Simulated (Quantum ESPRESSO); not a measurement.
# GaN (F-43m): converging a phonon run, part 4 of 4

Wanted: convergence of the phonon frequencies of GaN (F-43m).

Quantum ESPRESSO 7.5; DFT LDA, scalar-relativistic, plane waves, PseudoDojo norm-conserving pseudopotentials.

So far. Step 18 (Zone-centre response, k mesh 14×14×14): The highest optical mode without the LO-TO term lies at 553.9 cm⁻¹, -0.0 from the run before. The relaxed cell has a = 4.453 Å (conventional setting).

## (19) Self-consistent run for the response, k mesh 16×16×16

scf.in

```
 &control
    calculation='scf',
    prefix='x',
    outdir='./tmp',
    pseudo_dir='./pseudo',
    tprnfor=.true.,
    tstress=.true.,
 /
 &system
    ibrav=2,
    celldm(1)=8.41462023,
    nat=2,
    ntyp=2,
    ecutwfc=92.0,
    occupations='fixed',
    nbnd=11,
 /
 &electrons
    conv_thr=1.0d-12,
    mixing_beta=0.7,
    electron_maxstep=100,
 /
ATOMIC_SPECIES
 Ga     69.7230  Ga.upf
 N      14.0070  N.upf
ATOMIC_POSITIONS crystal
 Ga     0.000000000   0.000000000   0.000000000
 N      0.750000000   0.750000000   0.750000000
K_POINTS automatic
 16 16 16 0 0 0
```

The run is started by

```bash
> OMP_NUM_THREADS=1 mpirun -n 4 pw.x -nk 4 -in scf.in > scf.out
```

The log of the run:

```text
[banners, grids, parts of the stress and lines that vanish by symmetry left out]
[banner, memory and clock lines left out]
Program PWSCF v.7.5

[...]
kinetic-energy cutoff     =      92.0000  Ry
     charge density cutoff     =     368.0000  Ry
     scf convergence threshold =      1.0E-12
[...]
Exchange-correlation= SLA  PW   NOGX NOGC
                           (   1   4   0   0   0   0   0)
[...]
24 Sym. Ops. (no inversion) found
[...]
number of k points=   145
[...]
End of self-consistent calculation
[...]
highest occupied, lowest unoccupied level (ev):    10.8171   12.8274
!    total energy              =    -173.54948386 Ry
[...]
convergence has been achieved in  14 iterations
[...]
atom    1 type  1   force =    -0.00000000    0.00000000   -0.00000000
     atom    2 type  2   force =     0.00000000    0.00000000    0.00000000
     Total force =     0.000000     Total SCF correction =     0.000000
[...]
total   stress  (Ry/bohr**3)                   (kbar)     P=        0.32
[...]
XML data file, charge density, pseudopotentials, collected wavefunctions
```

It took 24 s on 4 MPI ranks of Arm Neoverse V1, shared host.

## (20) Linear response at Γ, k mesh 16×16×16

It starts from a fresh copy of the ground state of step 19.

ph.in

```
phonons
 &inputph
    prefix='x',
    outdir='./tmp',
    fildyn='s.dyn',
    tr2_ph=1.0d-18,
    epsil=.true.,
 /
0.000000000000 0.000000000000 0.000000000000
```

The run is started by

```bash
> OMP_NUM_THREADS=1 mpirun -n 4 ph.x -nk 4 -in ph.in > ph.out
```

The log of the run:

```text
[banners, grids, parts of the stress and lines that vanish by symmetry left out]
[banner, memory and clock lines left out]
Program PHONON v.7.5

[...]
Exchange-correlation= PW
                           (   1   4   0   0   0   0   0)
[...]
kinetic-energy cut-off    =      92.0000  Ry
     charge density cut-off    =     368.0000  Ry
     convergence threshold     =      1.0E-18
[...]
Exchange-correlation= PW
                           (   1   4   0   0   0   0   0)
[...]
q = (   0.0000000   0.0000000   0.0000000 )
     25 Sym.Ops. (with q -> -q+G )
     G cutoff =  660.0200  (  17933 G-vectors)     FFT grid: ( 40, 40, 40)
     number of k points=   145
[...]
Mode symmetry, T_d (-43m)  point group:
[...]
Dielectric constant
[...]
End of electric fields calculation
          Dielectric constant in cartesian axis
          (       5.753566371       0.000000000       0.000000000 )
[...]
Ey  (       -0.00000        2.64530       -0.00000 )
      Ez  (        0.00000        0.00000        2.64530 )
           atom    2  N     Mean Z*:       -2.64523
      Ex  (       -2.64523       -0.00000       -0.00000 )
      Ey  (       -0.00000       -2.64523       -0.00000 )
      Ez  (       -0.00000       -0.00000       -2.64523 )
          Effective charges Sum: Mean:        0.00007
[...]
Effective charges (d Force / dE) in cartesian axis with asr applied:
           atom    1  Ga    Mean Z*:        2.64526
[...]
atom    2  N     Mean Z*:       -2.64526
[...]
q = (    0.000000000   0.000000000   0.000000000 )
[...]
freq (    1) =       0.084104 [THz] =       2.805401 [cm-1]
     freq (    2) =       0.084104 [THz] =       2.805401 [cm-1]
     freq (    3) =       0.084104 [THz] =       2.805401 [cm-1]
     freq (    4) =      16.606227 [THz] =     553.924110 [cm-1]
     freq (    5) =      16.606227 [THz] =     553.924110 [cm-1]
     freq (    6) =      16.606227 [THz] =     553.924110 [cm-1]
[...]
Mode symmetry, T_d (-43m)  point group:
     freq (   1-   3) =          2.8  [cm-1]   --> T_2  G_15 P_4   I+R
     freq (   4-   6) =        553.9  [cm-1]   --> T_2  G_15 P_4   I+R
```

Run time: 8.5 min. Hardware: 4 MPI ranks.

The highest optical mode without the LO-TO term lies at 553.9 cm⁻¹, +0.0 from the run before.

## (21) The series together: k divisions

No sum rule. Series, by row:

| k divisions (longest) | mode 1 (cm⁻¹) | mode 2 (cm⁻¹) | mode 3 (cm⁻¹) | mode 4 (cm⁻¹) | mode 5 (cm⁻¹) | mode 6 (cm⁻¹) | mean ε∞ | pressure (GPa) | CPU time (s) |
| --- | --- | --- | --- | --- | --- | --- | --- | --- | --- |
| 4 | 2.99 | 2.99 | 2.99 | 554.2 | 554.2 | 554.2 | 8.407 | -0.03 | 127.3 |
| 6 | 2.59 | 2.59 | 2.59 | 554 | 554 | 554 | 6.305 | -0.01 | 241.5 |
| 8 | 2.93 | 2.93 | 2.93 | 553.9 | 553.9 | 553.9 | 5.893 | 0.02 | 465.7 |
| 10 | 2.36 | 2.36 | 2.36 | 553.9 | 553.9 | 553.9 | 5.792 | 0.03 | 681.9 |
| 12 | 1.4 | 1.4 | 1.4 | 553.9 | 553.9 | 553.9 | 5.764 | 0.03 | 1072 |
| 14 | 2.2 | 2.2 | 2.2 | 553.9 | 553.9 | 553.9 | 5.756 | 0.03 | 1522 |
| 16 | 2.81 | 2.81 | 2.81 | 553.9 | 553.9 | 553.9 | 5.754 | 0.03 | 2144 |

Shifts of the modes along the series. Frequency less that of the tightest run, optical mode 1 against k divisions:

| k divisions | frequency less that of the tightest run, optical mode 1 (cm⁻¹) |
| --- | --- |
| 4.00 | 0.28 |
| 6.00 | 0.04 |
| 8.00 | 0.01 |
| 10.00 | 0.01 |
| 12.00 | 0.01 |
| 14.00 | 0 |
| 16.00 | 0 |

The optical modes lie up to 0.3 cm⁻¹ from the reference run of the series, and 0.00 cm⁻¹ in the run next to it. These are the frequencies of ph.x before the sum rule.

## (22) What came out

```
space group after relaxation                                           : F-43m
volume per atom                                                        : 11.0 Å³
gap on the k-mesh                                                      : 2.01 eV
highest optical zone-centre mode (no LO-TO term)                       : 553.9 cm⁻¹
highest mode moved by the LO-TO term                                   : 734.1 cm⁻¹
mean high-frequency dielectric constant                                : 5.76
largest Born charge in size (third of the trace)                       : 2.65 e
mean static dielectric constant                                        : 10.1
imaginary optical modes at the zone centre (no q mesh in this session) : none
shift between the two tightest values of k divisions                   : 0 cm⁻¹
```

The step to the tightest k divisions moves no mode (acoustic ones at Γ apart) by more than 0.05 cm⁻¹, and from k divisions 4 on these modes hold within 1 cm⁻¹ of the tightest run. Over the series in k divisions the highest listed mode runs from 553.9 to 554.2 cm⁻¹ and the CPU time spans a factor of 17. At the LDA level the optical modes of GaN (F-43m) at the zone centre (no LO-TO term) lie at 554 cm⁻¹. Along the directions run, the highest mode that the macroscopic field moves lies at 734 cm⁻¹. Lattice motion raises the mean dielectric constant from 5.764 to 10.12. The Born charge of Ga is 2.645 e against a formal charge of +3, somewhat under it. The Lyddane-Sachs-Teller relation holds: (ωLO/ωTO)² is 1.76 and ε₀/ε∞ is 1.76. These are harmonic frequencies at zero temperature: anharmonic shifts and linewidths and thermal expansion are left out. The structure comes from a database and need not be the phase that is stable at ambient conditions.

[Host names and launcher messages were left out of these logs when they were recorded.]

[Logs are printed without paths, hosts, clocks, repeated set-up lines and the standing remarks that a program may print on its own settings, such as how far it seeks lower states.]

[Hosts, paths, dates, database ids (printed as entryN), source tags and the programs' standing remarks are cut or masked in the printed files.]
